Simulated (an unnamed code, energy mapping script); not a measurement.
# MnO in the rock-salt structure: exchange couplings from total energies

How strongly do the moments of MnO in the rock-salt structure couple under PBE+U (4 eV)? The plan is to run several orders and fit a Heisenberg model.

Main program and level: unnamed code; PBE with U = 4 eV on Mn d, ortho-atomic projectors; plane waves, U on orthogonalised atomic orbitals unless named otherwise, collinear spin, no spin–orbit coupling.

**Measured values to reproduce.**

“Magnetic-order induced phonon splitting in MnO from far-infrared spectroscopy” (2007, arxiv:0707.0820) quotes from earlier work for MnO, rocksalt, paramagnetic (bulk crystal, 300 K): lattice constant a (cubic lattice constant) 0.44457 ± 2e-05 nm.

“Magnetic structure determination from the magnetic pair distribution function (mPDF): ground state of MnO” (2014, arxiv:1410.6377) quotes from earlier work for MnO, rock salt (powder): ordering temperature (Neel temperature) 118 K [literature value from earlier neutron diffraction studies, not measured on this sample].

### Step 1. The structure

Symmetry: Fm-3m, No. 225, cubic system. The conventional cell has a = 4.539 Å, b = 4.539 Å, c = 4.539 Å, α = 90.00°, β = 90.00°, γ = 90.00°. Nearest to Mn lie 6 O at 2.27 Å. O has 6 Mn at 2.27 Å nearest. rocksalt prototype, lattice guessed from radii. Farther neighbours and most contacts between anions are not listed.

This cell was built for the study (rocksalt prototype, lattice guessed from radii), not taken from an experiment; the compound need not form in this structure.

The cell was relaxed beforehand in the unnamed code under PBE with U = 4 eV on Mn d, ortho-atomic projectors, from parallel moments.

A Hubbard U penalises fractional filling of the shell. It raises the cost of virtual hops to the neighbours, so couplings that rest on such hops usually weaken.

### Step 2. A first run with parallel moments

One run in the crystal's own cell, under PBE with U = 3.6 eV on Mn d, ortho-atomic projectors, shows which elements keep a moment. Transition or f elements with 0.3 μB or more enter the spin model; moments induced on other atoms do not.

input.yaml reads:

```yaml
crystal:
  lattice:
    - [0.0, 2.269462111, 2.269462111]
    - [2.269462111, 0.0, 2.269462111]
    - [2.269462111, 2.269462111, 0.0]
  atoms:
    - { symbol: Mn, position: [0.0, 0.0, 0.0], spin: 4.5 }
    - { symbol: O, position: [0.5, 0.5, 0.5] }
magnetization:
  spin_polarized: true
kpoints:
  mp_grid: { grid: [10, 10, 10] }
hamiltonian:
  xc: pbe
  hubbard:
    sites: [{ species: Mn, l: d, u_eff: 3.6 }]
    projectors: ortho-atomic
scf:
  occupations: { method: fermi_dirac, width: 0.05 }
output:
  eigenvalues: true
```

On the command line:

```sh
> dft run input.yaml --threads 4 --pin off --max-ram 8192MiB --backend cpu --events-out ev --progress --plain --runs-dir out
```

Numbers of over 12 decimals in the logs are rounded to 6 here.

The log of the run:

```text
Engine: dft, aarch64-unknown-linux-gnu
Pseudopotentials: kind: paw
Pseudopotential: Mn, paw, valence charge 15, recommended cutoff 420 eV (normal), Mn.paw
Pseudopotential: O, paw, valence charge 6, recommended cutoff 420 eV (normal), O.paw
Functional definition: PBE
  parameter kappa = 0.804
  parameter beta = 0.066725
  exchange = pbe_x(kappa = kappa, mu = beta*pi^2/3)
  correlation = pbe_c(beta = beta)
Crystal: 2 atoms, lattice volume = 23.378 Å³
Basis set: ecut = 420 eV, 459 PW (Γ)
Bands: 17, of which v1, the nominal top of the filled ones, is band 11 counted from 1 (10 counted from 0)
Symmetry: 48 space group operations
Space group: Fm-3m (ITA 225), of the structure as read, at distance tolerance 2.9e-5 Å
Magnetic group: BNS 225.116 (UNI 1618), of the structure as read, at distance tolerance 2.9e-5 Å
k-points: 47 of 1000
Non-local potential: Mn, projectors of the file, l = 0: 3, l = 1: 2, l = 2: 3, l = 3: 1
Non-local potential: O, projectors of the file, l = 0: 2, l = 1: 2, l = 2: 1
PAW form: soft (Blöchl's): semilocal exchange-correlation on the pseudo side does not see the compensation charge
PAW one-centre angular grid: Mn, 590 points (default); XC on 64 Gauss nodes
PAW one-centre angular grid: O, 110 points (default); XC on 64 Gauss nodes
Initial density: superposition of atomic densities (chi_scale 0.1, normalization cell, long waves kept (reshape's long-wave potential 0.00 eV rms))
Starting moments: Σ|m| = 4.5 μB on 1 of 2 sites
Initial wavefunctions: pseudopotential atomic-orbital guess
Functional: x = pbe(κ = 0.804, μ = 0.219515), c = pbe(β = 0.066725)
SCF iter   1: F=—  HF=-4466.466965 eV  |F-HF|=—  |Δ(HF+E_count)|=         —  Δρ=1.09e-1 (↑1.09e-1 ↓8.65e-2)  dr2=6.62e0  dr2_m=2.67e-1  M=4.908 μB ∫|m|=4.908 μB  β_m=1.00  ethr=3.10e-3  ⟨swp⟩=3.6  Hψ=6548  notcnv=0
preconditioner: auto → none  [metal: Δε(μ)=0.060 eV  Ē_g=13.213 eV  σ=0.050 eV  W_gap=0.29  n_scr=8 (ndim 8)  ℏωp=27.7 eV  f_vac=0.000  D(μ)=0.72/eV (n_scr^D=0)  sad-step TF]
SCF iter   2: F=—  HF=-4465.590100 eV  |F-HF|=—  |Δ(HF+E_count)|=   8.77e-1  Δρ=5.54e-2 (↑5.54e-2 ↓1.74e-2)  dr2=9.57e-1  dr2_m=1.19e-1  M=5.000 μB ∫|m|=5.000 μB  β_m=1.00  ethr=3.10e-3  ⟨swp⟩=2.8  Hψ=3879  notcnv=0  defer=93
SCF iter   3: F=—  HF=-4465.430077 eV  |F-HF|=—  |Δ(HF+E_count)|=   1.60e-1  Δρ=1.64e-2 (↑1.64e-2 ↓1.05e-2)  dr2=1.39e-1  dr2_m=5.90e-3  M=5.000 μB ∫|m|=5.000 μB  β_m=1.00  ethr=3.10e-3  ⟨swp⟩=2.8  Hψ=3064  notcnv=0  defer=94
SCF iter   4: F=—  HF=-4465.493932 eV  |F-HF|=—  |Δ(HF+E_count)|=   6.39e-2  Δρ=8.71e-3 (↑8.71e-3 ↓4.59e-3)  dr2=1.33e-2  dr2_m=2.23e-3  M=5.000 μB ∫|m|=5.000 μB  β_m=1.00  ethr=6.60e-4  ⟨swp⟩=2.3  Hψ=2434  notcnv=0  defer=94
SCF iter   5: F=—  HF=-4465.543788 eV  |F-HF|=—  |Δ(HF+E_count)|=   4.99e-2  Δρ=2.37e-3 (↑8.69e-4 ↓2.37e-3)  dr2=1.57e-3  dr2_m=2.98e-4  M=5.000 μB ∫|m|=5.000 μB  β_m=0.30  ethr=6.31e-5  ⟨swp⟩=2.3  Hψ=3393  notcnv=0  defer=94
Mixer restart at iter 5: flushing history
spin-set hold released at iteration 5 (site moments contracting): the magnetisation degrees of freedom join the quasi-Newton model from the next iteration; the mixer history was flushed
SCF iter   6: F=—  HF=-4465.560016 eV  |F-HF|=—  |Δ(HF+E_count)|=   1.62e-2  Δρ=1.07e-3 (↑1.05e-3 ↓1.07e-3)  dr2=1.96e-4  dr2_m=1.67e-4  M=5.000 μB ∫|m|=5.000 μB  β_m=0.63  ethr=7.49e-6  ⟨swp⟩=2.2  Hψ=1871  notcnv=0  defer=94
SCF iter   7: F=—  HF=-4465.577863 eV  |F-HF|=—  |Δ(HF+E_count)|=   1.78e-2  Δρ=3.34e-3 (↑2.84e-3 ↓3.34e-3)  dr2=7.61e-3  dr2_m=4.71e-5  M=5.000 μB ∫|m|=5.000 μB  β_m=0.46  ethr=9.33e-7  ⟨swp⟩=2.1  Hψ=3026  notcnv=0  defer=94
SCF iter   8: F=—  HF=-4465.576032 eV  |F-HF|=—  |Δ(HF+E_count)|=   1.83e-3  Δρ=1.93e-4 (↑1.71e-4 ↓1.93e-4)  dr2=6.39e-7  dr2_m=6.78e-6  M=5.000 μB ∫|m|=5.000 μB  β_m=0.68  ethr=9.33e-7  ⟨swp⟩=2.1  Hψ=2958  notcnv=0  defer=94
SCF iter   9: F=—  HF=-4465.576035 eV  |F-HF|=—  |Δ(HF+E_count)|=   3.30e-6  Δρ=1.00e-4 (↑7.60e-5 ↓1.00e-4)  dr2=2.30e-7  dr2_m=1.62e-6  M=5.000 μB ∫|m|=5.000 μB  β_m=0.84  ethr=4.76e-10  ⟨swp⟩=5.9  Hψ=6566  notcnv=0
SCF iter  10: F=-4465.576036 eV  HF=-4465.576036 eV  |F-HF|=7.60e-9  |Δ(HF+E_count)|=   9.72e-7  Δρ=1.02e-5 (↑1.02e-5 ↓8.42e-6)  dr2=2.98e-9  dr2_m=1.71e-8  M=5.000 μB ∫|m|=5.000 μB  ethr=4.76e-10  ⟨swp⟩=3.6  Hψ=5302  notcnv=0
SCF 1 converged in 10 iterations: F = -4465.576036 eV  dr2 = 2.98e-9
[...]
SCF converged after 10 iterations
Magnetization: 5.0000 μB (13.0000 up, 8.0000 down)
Absolute magnetization: 5.0000 μB (∫|ρ↑−ρ↓|, with the PAW one-centre terms)
Spin contamination: 0.0057 ħ² per cell (⟨S²⟩ above its minimum at these occupations)
Per-site moments (μB) at R_I (Å): [(4.321492, 0.936153), (0.164202, 0.936153)]
Free energy (F): -4465.576036 eV
Harris-Foulkes:  -4465.576036 eV  (|F-HF|=7.60e-9)
Internal energy: -4465.575780 eV  (E = F + TS)
E sigma→0 (E₀):  -4465.575908 eV
Entropy (-TS):   -0.000255 eV (-0.128 meV/atom)
Fermi energy:    11.794430 eV
--- Per-component energies (eV) ---
  E_band       = -276.567091
  E_kinetic    = 471.733645
  E_local      = -2301.465807  (includes V_loc(G=0)·N_el)
  E_nonlocal   = 303.281421
  E_hartree    = 919.857938
  E_xc         = -183.993512
  E_vxc        = -234.974301  (∫ρ·V_xc dr)
  E_hubbard    = 0.480507  (on-site DFT+U / exact-exchange correction)
  E_vhub       = -8.509384  (the Hubbard potential's part of the band-sum identity)
  E_paw        = -1466.155976  (= ΣΔE_a)
  E_vpaw       = -346.348857  (= ΣTr[D̂ρ^β])
  E_aug_tail   = 0.002407  (compensation charges beyond the density's cutoff)
  E_ewald      = -2209.316404
  E_smearing   = -0.000255  (= −TS)
  E_closure    = 0.000000  (closes the sum)
  Σ components = -4465.576036   (vs F -4465.576036, Δ=0.00e0)
--- Band table (eV; the first three rows and the last of 94) ---
  k-point 0 ↑: bands = [... 7 lower, 7.1321, 7.6124, 7.6124, 9.1631, 9.1631, 9.1631, 11.5633, 26.0281, ... 2 higher]
  k-point 1 ↑: bands = [... 7 lower, 7.0713, 7.3692, 7.3692, 8.7030, 9.5745, 9.5745, 12.3267, 24.8013, ... 2 higher]
  k-point 2 ↑: bands = [... 7 lower, 6.5486, 7.4508, 7.4508, 8.4179, 10.3055, 10.3055, 13.6460, 22.7727, ... 2 higher]
  k-point 46 ↓: bands = [... 7 lower, 7.8631, 14.7265, 15.6278, 15.7712, 16.3529, 16.3767, 20.5003, 21.4059, ... 2 higher]
Occupation matrices written to <dir>
```

Run time: 0.87 s. Hardware: 4 threads of Arm Neoverse V2, shared host; peak memory 0.3 GiB.

The column dr2 measures how far the density is from self-consistency, as an energy; F and HF (Harris–Foulkes) agree once it is small.

Spin moment in the sphere by atom:

```csv
atom,spin moment in the sphere (μB)
Mn1,4.32
O2,0.16
```

The run ends ferromagnetic; Mn carries the moments.

### Step 3. Seed run in the crystal's own cell

A corrected shell can settle in several orbital fillings. One parallel run, with an occupation width a fifth wider than the orders use, therefore is to supply the occupation matrices. All orders start from them.

input.yaml, the sections that differ from step 2:

```yaml
kpoints:
  mp_grid: { grid: [14, 14, 14] }
hamiltonian:
  xc: pbe
  hubbard:
    sites: [{ species: Mn, l: d, u_eff: 4.0 }]
    projectors: ortho-atomic
scf:
  occupations: { method: fermi_dirac, width: 0.06 }
# crystal, magnetization, output: as in step 2
```

The log of the run:

```text
[...]
Crystal: 2 atoms, lattice volume = 23.378 Å³
Basis set: ecut = 420 eV, 459 PW (Γ)
Bands: 17, of which v1, the nominal top of the filled ones, is band 11 counted from 1 (10 counted from 0)
Symmetry: 48 space group operations
[...]
k-points: 104 of 2744
[...]
Starting moments: Σ|m| = 4.5 μB on 1 of 2 sites
[...]
SCF iter   1: F=—  HF=-4466.350036 eV  |F-HF|=—  |Δ(HF+E_count)|=         —  Δρ=1.09e-1 (↑1.09e-1 ↓8.05e-2)  dr2=5.98e0  dr2_m=3.11e-1  M=4.956 μB ∫|m|=4.956 μB  β_m=1.00  ethr=3.10e-3  ⟨swp⟩=3.7  Hψ=14423  notcnv=0
[...]
SCF iter  11: F=-4465.523352 eV  HF=-4465.523352 eV  |F-HF|=3.09e-9  |Δ(HF+E_count)|=   2.95e-8  Δρ=8.74e-6 (↑8.74e-6 ↓3.68e-6)  dr2=6.04e-9  dr2_m=7.85e-9  M=5.000 μB ∫|m|=5.000 μB  ethr=4.76e-10  ⟨swp⟩=3.5  Hψ=11233  notcnv=0
SCF 1 converged in 11 iterations: F = -4465.523352 eV  dr2 = 6.04e-9
[...]
SCF converged after 11 iterations
Magnetization: 5.0000 μB (13.0000 up, 8.0000 down)
Absolute magnetization: 5.0000 μB (∫|ρ↑−ρ↓|, with the PAW one-centre terms)
[...]
Per-site moments (μB) at R_I (Å): [(4.329127, 0.936153), (0.155468, 0.936153)]
Free energy (F): -4465.523352 eV
[...]
Internal energy: -4465.523146 eV  (E = F + TS)
E sigma→0 (E₀):  -4465.523249 eV
Entropy (-TS):   -0.000206 eV (-0.103 meV/atom)
Fermi energy:    11.809637 eV
[...]
--- Band table (eV; the first three rows and the last of 208) ---
  k-point 0 ↑: bands = [... 7 lower, 6.9132, 7.3921, 7.3921, 9.1914, 9.1914, 9.1914, 11.5686, 26.0282, ... 2 higher]
  k-point 1 ↑: bands = [... 7 lower, 6.9094, 7.2431, 7.2431, 8.8904, 9.3996, 9.3996, 12.0053, 25.3215, ... 2 higher]
  k-point 2 ↑: bands = [... 7 lower, 6.7013, 7.1514, 7.1514, 8.4756, 9.8570, 9.8570, 12.8928, 23.9362, ... 2 higher]
  k-point 103 ↓: bands = [... 7 lower, 7.8615, 15.0340, 15.6854, 15.9293, 16.5321, 16.5437, 20.6408, 21.5036, ... 2 higher]
Occupation matrices written to <dir>
```

Wall time 1.6 s (4 threads); peak memory 0.34 GiB.

This step gave:

| Quantity | Value |
| --- | --- |
| final state | ferromagnetic |
| electrons in the corrected shells | 5.253 e |
| largest moment | 4.329 μB |

### Step 4. Parallel start in cell A (4 atoms)

The parallel order is the zero of energy for this cell and mesh.

input.yaml reads:

```yaml
crystal:
  lattice:
    - [0.0, -2.269462111, -2.269462111]
    - [0.0, 2.269462111, -2.269462111]
    - [4.538924222, 0.0, 0.0]
  atoms:
    - { symbol: Mn, position: [0.5, 0.5, 0.5], spin: 4.5 }
    - { symbol: Mn, position: [0.0, 0.0, 0.0], spin: 4.5 }
    - { symbol: O, position: [0.5, 0.5, 0.0] }
    - { symbol: O, position: [0.0, 0.0, 0.5] }
magnetization:
  spin_polarized: true
kpoints:
  mp_grid: { grid: [11, 11, 8] }
hamiltonian:
  xc: pbe
  hubbard:
    sites:
      - { species: Mn, l: d, u_eff: 4.0 }
      - { site: 0, l: d, u_eff: 4.0, starting_ns: [{ spin: up, occupation_matrix: mn1_major }, { spin: down, occupation_matrix: mn1_minor }] }
      - { site: 1, l: d, u_eff: 4.0, starting_ns: [{ spin: up, occupation_matrix: mn1_major }, { spin: down, occupation_matrix: mn1_minor }] }
    projectors: ortho-atomic
    occupation_matrices:
      mn1_major:
        matrix:
          - [0.995, 0.0, 0.0, 0.0, 0.0]
          - [0.0, 0.999, 0.0, 0.0, 0.0]
          - [0.0, 0.0, 0.999, 0.0, 0.0]
          - [0.0, 0.0, 0.0, 0.995, 0.0]
          - [0.0, 0.0, 0.0, 0.0, 0.999]
      mn1_minor:
        matrix:
          - [0.089, 0.0, 0.0, 0.0, 0.0]
          - [0.0, 0.029, 0.0, 0.0, 0.0]
          - [0.0, 0.0, 0.029, 0.0, 0.0]
          - [0.0, 0.0, 0.0, 0.089, 0.0]
          - [0.0, 0.0, 0.0, 0.0, 0.029]
scf:
  occupations: { method: fermi_dirac, width: 0.05 }
output:
  eigenvalues: true
  write_density: true
  write_potential: true
  elf: true
  volumetric_format: npy
```

The log of the run:

```text
[...]
Crystal: 4 atoms, lattice volume = 46.755 Å³
Basis set: ecut = 420 eV, 919 PW (Γ)
Bands: 31, of which v1, the nominal top of the filled ones, is band 21 counted from 1 (20 counted from 0)
Symmetry: 32 space group operations
[...]
k-points: 105 of 968
[...]
Starting moments: Σ|m| = 9 μB on 2 of 4 sites
[...]
SCF iter   1: F=—  HF=-8932.798183 eV  |F-HF|=—  |Δ(HF+E_count)|=         —  Δρ=1.09e-1 (↑1.09e-1 ↓8.15e-2)  dr2=1.20e1  dr2_m=6.42e-1  M=9.955 μB ∫|m|=9.955 μB  β_m=1.00  ethr=3.10e-3  ⟨swp⟩=4.5  Hψ=21834  notcnv=0
[...]
spin=Collinear: Kerker preconditioning applied to the charge; magnetization (m = ρ↑ − ρ↓) channel mixes plain (no charge-response kernel on spin).
SCF iter   2: F=—  HF=-8931.076246 eV  |F-HF|=—  |Δ(HF+E_count)|=    1.72e0  Δρ=5.32e-2 (↑5.32e-2 ↓1.90e-2)  dr2=1.97e0  dr2_m=1.82e-1  M=10.000 μB ∫|m|=10.000 μB  β_m=1.00  ethr=3.10e-3  ⟨swp⟩=3.1  Hψ=14630  notcnv=0  defer=511
[...]
SCF iter  11: F=-8931.046394 eV  HF=-8931.046394 eV  |F-HF|=4.84e-9  |Δ(HF+E_count)|=   6.91e-8  Δρ=8.18e-6 (↑8.18e-6 ↓3.61e-6)  dr2=1.01e-8  dr2_m=1.38e-8  M=10.000 μB ∫|m|=10.000 μB  ethr=2.38e-10  ⟨swp⟩=2.0  Hψ=20117  notcnv=0
SCF 1 converged in 11 iterations: F = -8931.046394 eV  dr2 = 1.01e-8
[...]
SCF converged after 11 iterations
Magnetization: 10.0000 μB (26.0000 up, 16.0000 down)
Absolute magnetization: 10.0000 μB (∫|ρ↑−ρ↓|, with the PAW one-centre terms)
[...]
Per-site moments (μB) at R_I (Å): [(4.329096, 0.936153), (4.329096, 0.936153), (0.155464, 0.936153), (0.155464, 0.936153)]
Free energy (F): -8931.046394 eV
[...]
Internal energy: -8931.046076 eV  (E = F + TS)
E sigma→0 (E₀):  -8931.046235 eV
Entropy (-TS):   -0.000318 eV (-0.080 meV/atom)
Fermi energy:    11.756003 eV
[...]
--- Specified on-site occupations, and those of the state reported ---
  electrons in the specified blocks: 10.5040 specified, 10.5064 found
  site 1 (l=d) ↓: largest change of an orbital's occupation 0.0003; electrons 0.2650 specified, 0.2651 found; spectral distance 0.0005
[...]
site 0 (l=d) ↑: largest change of an orbital's occupation 0.0002; electrons 4.9870 specified, 4.9880 found; spectral distance 0.0005
[...]
--- Band table (eV; the first three rows and the last of 210) ---
  k-point 0 ↑: bands = [... 17 lower, 7.7608, 7.9196, 7.9196, 8.1569, 8.1569, 8.2457, 9.1913, 9.1913, ... 6 higher]
  k-point 1 ↑: bands = [... 17 lower, 7.6429, 7.6429, 7.7464, 8.4436, 8.4512, 8.4512, 9.2068, 9.2222, ... 6 higher]
  k-point 2 ↑: bands = [... 17 lower, 7.3282, 7.4450, 7.7057, 8.8086, 8.8086, 8.8140, 9.2441, 9.2873, ... 6 higher]
  k-point 104 ↓: bands = [... 17 lower, 15.3864, 15.3930, 15.3930, 15.9636, 15.9636, 16.5102, 16.5102, 16.5985, ... 6 higher]
Occupation matrices written to <dir>
```

Run time: 5 s. Hardware: 4 threads; peak memory 0.52 GiB.

Spin moment in the sphere by atom:

```csv
atom,spin moment in the sphere (μB)
Mn1,4.33
Mn2,4.33
O3,0.16
O4,0.16
```

The run ends ferromagnetic.

Spin density in the ac plane of the conventional cell at fractional y = 0.000, with atoms of Mn and O within 0.2 Å of it.

Values in e/Å³, 14 rows by 14 columns, each cell a mean:
```
6.1 2.6 0.5 0.1 0.0 0.0 0.2 0.2 0.1 0.0 0.0 0.2 1.2 4.6
1.6 0.8 0.2 0.1 0.0 0.0 0.0 0.1 0.0 0.0 0.0 0.1 0.5 1.2
0.3 0.2 0.1 0.0 0.0 0.0 0.0 0.0 0.0 0.0 0.0 0.1 0.1 0.2
0.0 0.0 0.0 0.0 0.0 0.1 0.1 0.1 0.1 0.0 0.0 0.0 0.0 0.0
0.0 0.0 0.0 0.0 0.1 0.2 0.5 0.6 0.4 0.1 0.0 0.0 0.0 0.0
0.1 0.1 0.0 0.0 0.2 0.8 2.6 3.5 1.6 0.4 0.1 0.0 0.0 0.1
0.3 0.1 0.0 0.0 0.3 1.6 6.1 8.2 3.4 0.6 0.1 0.0 0.1 0.2
0.2 0.1 0.0 0.0 0.2 1.2 4.6 6.1 2.6 0.5 0.1 0.0 0.0 0.2
0.1 0.0 0.0 0.0 0.1 0.5 1.2 1.6 0.8 0.2 0.1 0.0 0.0 0.0
0.0 0.0 0.0 0.0 0.1 0.1 0.2 0.3 0.2 0.1 0.0 0.0 0.0 0.0
0.1 0.1 0.0 0.0 0.0 0.0 0.0 0.0 0.0 0.0 0.0 0.0 0.1 0.1
0.6 0.4 0.1 0.0 0.0 0.0 0.0 0.0 0.0 0.0 0.0 0.1 0.2 0.5
3.5 1.6 0.4 0.1 0.0 0.0 0.1 0.1 0.1 0.0 0.0 0.2 0.8 2.6
8.2 3.5 0.6 0.1 0.0 0.1 0.2 0.3 0.1 0.0 0.0 0.3 1.6 6.1
```
Columns run along a (4.5 Å), rows up along c (4.5 Å), edges of the conventional cell, whose origin can differ from the input's. Atoms in or near the plane, at fractional coordinates: Mn at (0.50, 0.50), Mn at (0.00, 0.00), O at (0.00, 0.50), O at (0.50, 0.00).

ELF in the ac plane of the conventional cell at fractional y = 0.000, with atoms of Mn and O within 0.2 Å of it. It is the smooth field of the valence electrons, not physical close to the nuclei.

Values, 14 rows by 14 columns, each cell a mean:
```
0.82 0.66 0.33 0.14 0.52 0.80 0.68 0.59 0.77 0.72 0.28 0.17 0.51 0.76
0.56 0.42 0.19 0.12 0.40 0.72 0.79 0.80 0.78 0.59 0.23 0.12 0.30 0.51
0.20 0.15 0.10 0.10 0.21 0.41 0.53 0.55 0.49 0.31 0.13 0.09 0.12 0.18
0.29 0.26 0.18 0.10 0.10 0.12 0.14 0.15 0.14 0.11 0.09 0.13 0.22 0.28
0.74 0.68 0.47 0.18 0.10 0.19 0.33 0.37 0.27 0.13 0.11 0.31 0.59 0.72
0.73 0.79 0.68 0.25 0.16 0.42 0.66 0.71 0.56 0.27 0.14 0.48 0.77 0.77
0.43 0.73 0.74 0.28 0.21 0.56 0.82 0.86 0.72 0.37 0.16 0.55 0.79 0.58
0.57 0.76 0.73 0.27 0.19 0.51 0.77 0.82 0.67 0.33 0.15 0.52 0.79 0.67
0.80 0.78 0.60 0.22 0.13 0.30 0.51 0.56 0.42 0.19 0.13 0.41 0.72 0.80
0.54 0.47 0.31 0.13 0.09 0.12 0.18 0.20 0.15 0.10 0.10 0.20 0.40 0.52
0.15 0.14 0.11 0.09 0.13 0.22 0.28 0.28 0.26 0.18 0.10 0.10 0.13 0.15
0.37 0.26 0.13 0.11 0.31 0.60 0.73 0.75 0.68 0.46 0.18 0.10 0.19 0.32
0.72 0.56 0.26 0.13 0.48 0.78 0.77 0.74 0.80 0.67 0.26 0.15 0.42 0.66
0.87 0.72 0.37 0.15 0.54 0.80 0.57 0.42 0.73 0.74 0.29 0.19 0.56 0.82
```
Columns run along a (4.5 Å), rows up along c (4.5 Å), edges of the conventional cell, whose origin can differ from the input's. Atoms in or near the plane, at fractional coordinates: Mn at (0.50, 0.50), Mn at (0.00, 0.00), O at (0.00, 0.50), O at (0.50, 0.00).

[end of part 1 of 3]

[Logs and program files are shortened in this print: banners, set-up blocks, solver, clock and traceback lines can be left out without a mark of their own.]

[Logs are printed without paths, hosts, clocks, repeated set-up lines and the standing remarks that a program may print on its own settings, such as how far it seeks lower states.]

[Hosts, paths, dates, database ids (printed as entryN), source tags and the programs' standing remarks are cut or masked in the printed files.]

[Where a cell is said to come from a database of computed structures, the database is the Materials Project.]
